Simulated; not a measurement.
# Polarisability and absorbance of two-dimensional Te2W (model structure)

Wanted: the polarisability per area and the absorbance of a Te2W (model structure) sheet. The cell was made here by substitution or stacking, whether or not such a phase is known.

Program: an electronic-structure code. Level of theory: DFT, PBE, plane-wave PAW, default files, scalar-relativistic, independent-particle optical response without local fields. Results are calculated unless marked as measured.

This is a report of a sequence of runs, with most program output left out.

### Step 1. The structure

The cell holds 3 atoms: 1 W and 2 Te. Its edges and angles: a = 3.620 Å, b = 6.270 Å, c = 31.079 Å, α = 90.0°, β = 90.0°, γ = 30.0°. All Mo replaced by W in a single layer of Te2Mo. Vacuum lies along c. The height across the vacuum is the one that the program set for its solve, not the one typed.

### Step 2. Relaxation

The structure was built or cut out here, so it is relaxed before any spectrum is computed.

This step: DFT, PBE, plane-wave PAW, default files, scalar-relativistic, relaxation.

input.yaml

```yaml
crystal:
  lattice:
    - [3.6200076, 0.0, 0.0]
    - [5.4300114, 3.13501854, 0.0]
    - [0.0, 0.0, 19.57947964]
  atoms:
    - { symbol: W, position: [0.0, 0.33333333, 0.50004662] }
    - { symbol: Te, position: [0.0, 0.0, 0.59293953] }
    - { symbol: Te, position: [0.0, 0.0, 0.40706047] }
  periodic: [true, true, false]
kpoints:
  mp_grid: { grid: [14, 14, 1] }
scf:
  occupations: { method: fermi_dirac, width: 0.05 }
hamiltonian:
  xc: pbe
  pseudopotentials: { kind: paw }
output:
  forces: true
  stress: true
relax:
  f_tol: 0.02
  max_steps: 50
  cell: {}
```

Started as:

```bash
$ dft run input.yaml --threads 4 --pin off --max-ram 8192MiB --backend cpu --events-out ev --progress --plain --runs-dir out
```

Elapsed: 23 s, on 4 threads of Intel Xeon Platinum 8488C (Sapphire Rapids), shared host; peak memory 0.86 GiB; 86 s of CPU time.

With the open boundary the program solves in a cell lengthened to 31.1 Å along the normal; volumes below are of that cell.

Relaxation path:

```tsv
step	energy less that of the first step (eV)	largest force component (eV/Å)	volume (Å³)
1	0.0000	0.4132	352.71
2	0.0477	1.1677	340.48
3	-0.0289	0.0779	345.90
4	-0.0333	0.0213	339.69
5	-0.0335	0.0048	340.81
6*	-0.0329	0.0049	340.81
```

Relaxation steps marked * repeat the geometry before them on a plane-wave basis chosen anew for their cell, so energy and pressure can jump there. Relaxation step 2 was tried and not accepted.

The run keeps the 6 symmetry operations that it works with, so distortions that break them were not tested.

```tsv
cell as run	before	after	change
a (Å)	3.620	3.558	-1.7 %
b (Å)	6.270	6.163	-1.7 %
```

Final coordinates:

```xyz
3
Lattice="3.5584 0.0000 0.0000 5.3376 3.0817 0.0000 0.0000 0.0000 31.0788" Properties=species:S:1:pos:R:3
W     1.7792    1.0272    9.7900
Te    0.0000    0.0000   11.6034
Te    0.0000    0.0000    7.9767
```

The relaxation ends with a largest force component of 0.0049 eV/Å.

### Step 3. Ground state and bands

The self-consistent density comes first; it also tells whether there is a gap, which decides the occupations and the need for a Drude term.

This step: DFT, PBE, plane-wave PAW, default files, scalar-relativistic, ground state.

The cell differs from the one that the last finished run ended in (c 31.079 → 18.630 Å).

input.yaml

```yaml
crystal:
  lattice:
    - [3.5584109922, 0.0, 0.0]
    - [5.3376164883, 3.0816743163, 0.0]
    - [0.0, 0.0, 18.63]
  atoms:
    - { symbol: W, position: [0.0, 0.3333333333, 0.4999999981] }
    - { symbol: Te, position: [0.0, 0.0, 0.5973360743] }
    - { symbol: Te, position: [0.0, 0.0, 0.4026639257] }
kpoints:
  mp_grid: { grid: [15, 15, 1] }
  band_path:
    path:
      - [0.0, 0.0, 0.0]
      - [0.0, -0.5, 0.0]
      - [0.33333333, 0.0, 0.0]
      - [0.0, 0.0, 0.0]
    npoints: 20
scf:
  occupations: { method: fermi_dirac, width: 0.05 }
  n_extra_bands: 7
hamiltonian:
  xc: pbe
  pseudopotentials: { kind: paw }
output:
  forces: true
  stress: true
  populations: true
  write_bands: true
  write_density: true
  write_potential: true
  elf: true
  volumetric_format: npy
```

It took 5.1 s on 4 threads; peak memory 0.71 GiB.

This step gave:

* free energy: -24344.9337 eV
* Fermi energy: 2.290 eV
* gap by band count: 1.061 eV
* electrons: 46
* symmetry operations: 12
* gap on the path: 1.061 eV
* least direct gap on the path: 1.061 eV

There is a gap, 1.06 eV on the path, so no carriers' term is needed.

Electronic bands along the path, in eV, zero at the Fermi level; v1 is the highest filled band, c1 the lowest empty one:

```tsv
point	v4	v3	v2	v1	c1	c2	c3	c4
Γ	-2.35	-1.45	-1.45	-1.04	2.50	2.50	2.76	2.76
halfway	-2.34	-1.94	-1.72	-1.42	1.05	1.66	1.85	3.12
M	-2.98	-2.34	-1.50	-1.08	1.18	1.50	2.37	2.87
halfway	-3.41	-2.99	-2.33	-0.85	1.02	1.73	2.09	3.03
K	-3.73	-3.71	-2.42	-0.54	0.53	1.54	2.28	3.69
halfway	-3.18	-2.25	-1.61	-1.17	0.82	1.41	1.61	3.14
Γ	-2.35	-1.45	-1.45	-1.04	2.50	2.50	2.76	2.76
```

Electrostatic potential energy in the cb plane at fractional x = 1.000, with atoms of W and Te within 0.2 Å of it. With pseudopotentials it is smooth inside the atoms' cores, unlike the true potential.

Ten even steps from '0' (-19 eV) to '9' (6 eV), each cell a mean:
```
99999999999999844993488617982799999999999999
99999999999999972222788841324899999999999999
99999999999999987557899986568999999999999999
99999999999999999889999999889999999999999999
99999999999999999999999999999999999999999999
99999999999999999999988999999999999999999999
99999999999999999988754688999999999999999999
99999999999999999987300158999999999999999999
99999999999999999985000027999999999999999999
99999999999999999985000027999999999999999999
99999999999999998876200047889999999999999999
99999999999999985235543553237999999999999999
99999999999999952661577724742899999999999999
99999999999999836994388618992799999999999999
```
Atoms in or near the plane, at fractional coordinates: W at (0.50, 0.33), Te at (0.60, 0.00), Te at (0.40, 0.00).

Valence density in the cb plane at fractional x = 1.000, with atoms of W and Te within 0.2 Å of it. It is the smooth field of the valence electrons, not physical close to the nuclei.

Ten steps, logarithmic in the rise over the least value, from '0' (0 e/Å³) to '9' (15 e/Å³), each cell a mean:
```
00000000000000136986321247984200000000000000
00000000000000123553211234542100000000000000
00000000000000011222111122221000000000000000
00000000000000000111111111110000000000000000
00000000000000000000111100000000000000000000
00000000000000000011111111100000000000000000
00000000000000000111122211110000000000000000
00000000000000000112356421110000000000000000
00000000000000000112577642100000000000000000
00000000000000000112677742100000000000000000
00000000000000001122466532211000000000000000
00000000000000012333333333332100000000000000
00000000000000125774322236763100000000000000
00000000000000137996321248984200000000000000
```
Atoms in or near the plane, at fractional coordinates: W at (0.50, 0.33), Te at (0.60, 0.00), Te at (0.40, 0.00).

### Step 4. Spectrum

The spectrum is a sum over vertical transitions between filled and empty bands at the fixed density, so many empty bands are needed.

This step: DFT, PBE, plane-wave PAW, default files, scalar-relativistic, independent-particle optical response without local fields.

input.yaml, the sections that differ from step 3:

```yaml
kpoints:
  mp_grid: { grid: [15, 15, 1] }
scf:
  occupations: { method: fixed }
output:
  optics:
    e_range: [0, 10]
    de: 0.05
    sigma: 0.1
    nscf_kmesh: { grid: [27, 27, 1] }
    bands: { spectra_wanted_up_to: 10 }
# crystal, hamiltonian: as in step 3
```

The job ended after 34 s (4 threads; peak memory 1.7 GiB; 2.2 min of CPU time).

This step gave:

| Item | Value |
| --- | --- |
| static polarisability along x | 10.24 Å |
| onset (0.5 % absorbance, or the direct gap if higher) | 1.061 eV |
| strongest absorbance peak | 3.698 eV |
| peak absorbance | 24.04 % |
| least direct gap on the mesh | 1.061 eV |
| bands summed | 50 |
| spectra valid up to | 13.32 eV |
| program's estimate of the k-sum error in Im epsilon | 0.77 % |
| electrons in the f-sum | 23.91 |

The absorbance of the free sheet, E ∥ x or y by photon energy; read off at these points:

```tsv
photon energy (eV)	absorbance of the free sheet, E ∥ x or y (%)
0.750	0
1.000	0.762
1.250	3.82
1.500	3.68
1.750	5.28
2.000	16.6
2.250	13.7
2.500	12.1
2.750	8.07
3.000	17.0
3.250	21.9
3.500	22.1
3.700	24.0
3.750	23.5
4.000	22.4
4.250	16.9
4.500	14.5
4.750	16.9
5.000	14.9
5.250	21.2
5.350	23.6
5.500	19.7
5.750	11.3
6.000	7.12
6.250	7.44
6.500	8.86
6.750	10.8
7.000	9.52
7.250	8.29
7.500	8.76
7.750	9.86
8.000	12.3
8.250	16.5
8.500	17.1
8.550	17.9
8.750	15.0
9.000	16.4
9.250	14.1
9.500	12.2
9.750	11.8
10.000	9.97
```

The Im polarisability per area, E ∥ x or y has structure finer than the step of the table below, so its rows give means over 0.25 eV, whole bins alone (the curve runs from 0 to 10 eV). Peaks (eV: height): 2.000: 15.8, 3.150: 14.5, 5.350: 9.30, 8.550: 4.05.

Im polarisability per area, E ∥ x or y against photon energy; means over each step:

photon energy (eV), Im polarisability per area, E ∥ x or y (Å) and a bar:
```
     0.50        0.0 
     0.75        0.0 
     1.00        1.7 ####
     1.25        4.8 ##########
     1.50        4.1 ########
     1.75        6.3 #############
     2.00       14.6 ##############################
     2.25       11.5 ########################
     2.50        8.3 #################
     2.75        5.2 ###########
     3.00       10.8 ######################
     3.25       13.9 #############################
     3.50       13.1 ###########################
     3.75       12.8 ##########################
     4.00       10.9 ######################
     4.25        7.7 ################
     4.50        6.1 #############
     4.75        6.4 #############
     5.00        5.6 ############
     5.25        7.9 ################
     5.50        7.1 ###############
     5.75        3.8 ########
     6.00        2.2 ####
     6.25        1.9 ####
     6.50        2.4 #####
     6.75        2.8 ######
     7.00        2.4 #####
     7.25        2.0 ####
     7.50        2.0 ####
     7.75        2.3 #####
     8.00        2.9 ######
     8.25        3.6 #######
     8.50        3.7 ########
     8.75        3.4 #######
     9.00        3.4 #######
     9.25        2.9 ######
     9.50        2.4 #####
     9.75        2.2 ####
```

The Re polarisability per area, E ∥ x or y by photon energy:

```tsv
photon energy (eV)	Re polarisability per area, E ∥ x or y (Å)
0.00	10.2
0.25	10.4
0.50	10.8
0.75	11.7
1.00	14.8
1.25	12.1
1.50	12.1
1.75	16.5
2.00	11.0
2.25	4.89
2.50	2.14
2.75	7.54
3.00	11.9
3.25	4.83
3.50	2.75
3.75	-1.01
4.00	-2.68
4.25	-3.08
4.50	-2.36
4.75	-1.45
5.00	-1.25
5.25	0.141
5.50	-4.76
5.75	-4.68
6.00	-3.78
6.25	-1.95
6.50	-1.09
6.75	-1.23
7.00	-1.50
7.25	-1.08
7.50	-0.706
7.75	0.0955
8.00	-0.219
8.25	-0.595
8.50	-0.632
8.75	-1.64
9.00	-1.65
9.25	-2.33
9.50	-2.15
9.75	-2.43
10.00	-2.20
```

### Step 5. Static response with local fields

A static field by perturbation theory: the induced potential is included, and the Born charges come with it.

This step: DFT, PBE, plane-wave PAW, default files, scalar-relativistic, static field response by perturbation theory with local fields.

input.yaml, the sections that differ from step 4:

```yaml
crystal:
  lattice:
    - [3.5584109922, 0.0, 0.0]
    - [5.3376164883, 3.0816743163, 0.0]
    - [0.0, 0.0, 18.63]
  atoms:
    - { symbol: W, position: [0.0, 0.3333333333, 0.4999999981] }
    - { symbol: Te, position: [0.0, 0.0, 0.5973360743] }
    - { symbol: Te, position: [0.0, 0.0, 0.4026639257] }
  periodic: [true, true, false]
dielectric: {}
# kpoints, scf, hamiltonian: as in step 4
# output: removed
```

Elapsed: 2 min, on 4 threads; peak memory 3.1 GiB; 7.7 min of CPU time.

Read-outs, printed or worked out from the files:

| Item | Value |
| --- | --- |
| static polarisability along x | 9.820 Å |

Polarisability per area with local fields (Å):

```
9.82 0.00 0.00
0.00 9.82 0.00
0.00 0.00 0.50
```

Diagonal elements. Born, by row:

```tsv
atom	Z*xx (e)	Z*yy (e)	Z*zz (e)
W1	-2.531	-2.531	-0.135
Te2	1.266	1.266	0.068
Te3	1.266	1.266	0.068
```

The principal values of the polarisability per area with local fields are 0.50, 9.82 and 9.82 Å.

### Step 6. Results

```yaml
gap_on_the_path: 1.06 eV
least_direct_gap_on_the_path: 1.06 eV
static_polarisability_along_x: 10.2 Å
onset_0p5_absorbance_or_the_direct_gap_if_higher: 1.06 eV
strongest_absorbance_peak: 3.70 eV
peak_absorbance: 24.0 %
static_polarisability_along_x_static_response_with_local_fields: 9.82 Å
```

What this shows: At this level (PBE, independent particles) the Te2W sheet has a static in-plane polarisability of 10.24 Å (9.82 Å with local fields) and absorbs 13.7 % of green light at normal incidence. The gap on the path is direct, 1.06 eV. Lines 0.1 eV wide carry a tail of absorption under the direct gap, past the threshold already at 0.98 eV. In the base run the highest peak of the absorbance is 24.0 % of normally incident light, at 3.70 eV (E ∥ x, up to 10 eV). With local fields and the functional's kernel the static response is 9.82 against 10.2 for independent particles (-4 %). In the base spectrum excitons and phonon-assisted transitions are missing, and so are local fields; PBE gaps are as a rule too small, which pulls the onset down and the polarisability up. In the base run ε includes the program's bounded estimate of what the bands above those summed add. Spin-orbit coupling is left out although heavy atoms are present. In the base run the cell is 18.6 Å high, and the in-plane polarisability is (ε − 1) times that height over 4π; a run in another cell uses its own height. Besides steps told in other documents, this task had 1 step that the program refused or didn't finish and 1 step that ran out of time; those not told in a step above aren't shown.

[Logs are printed without paths, hosts, clocks, repeated set-up lines and the standing remarks that a program may print on its own settings, such as how far it seeks lower states.]

[Hosts, paths, dates, database ids (printed as entryN), source tags and the programs' standing remarks are cut or masked in the printed files.]
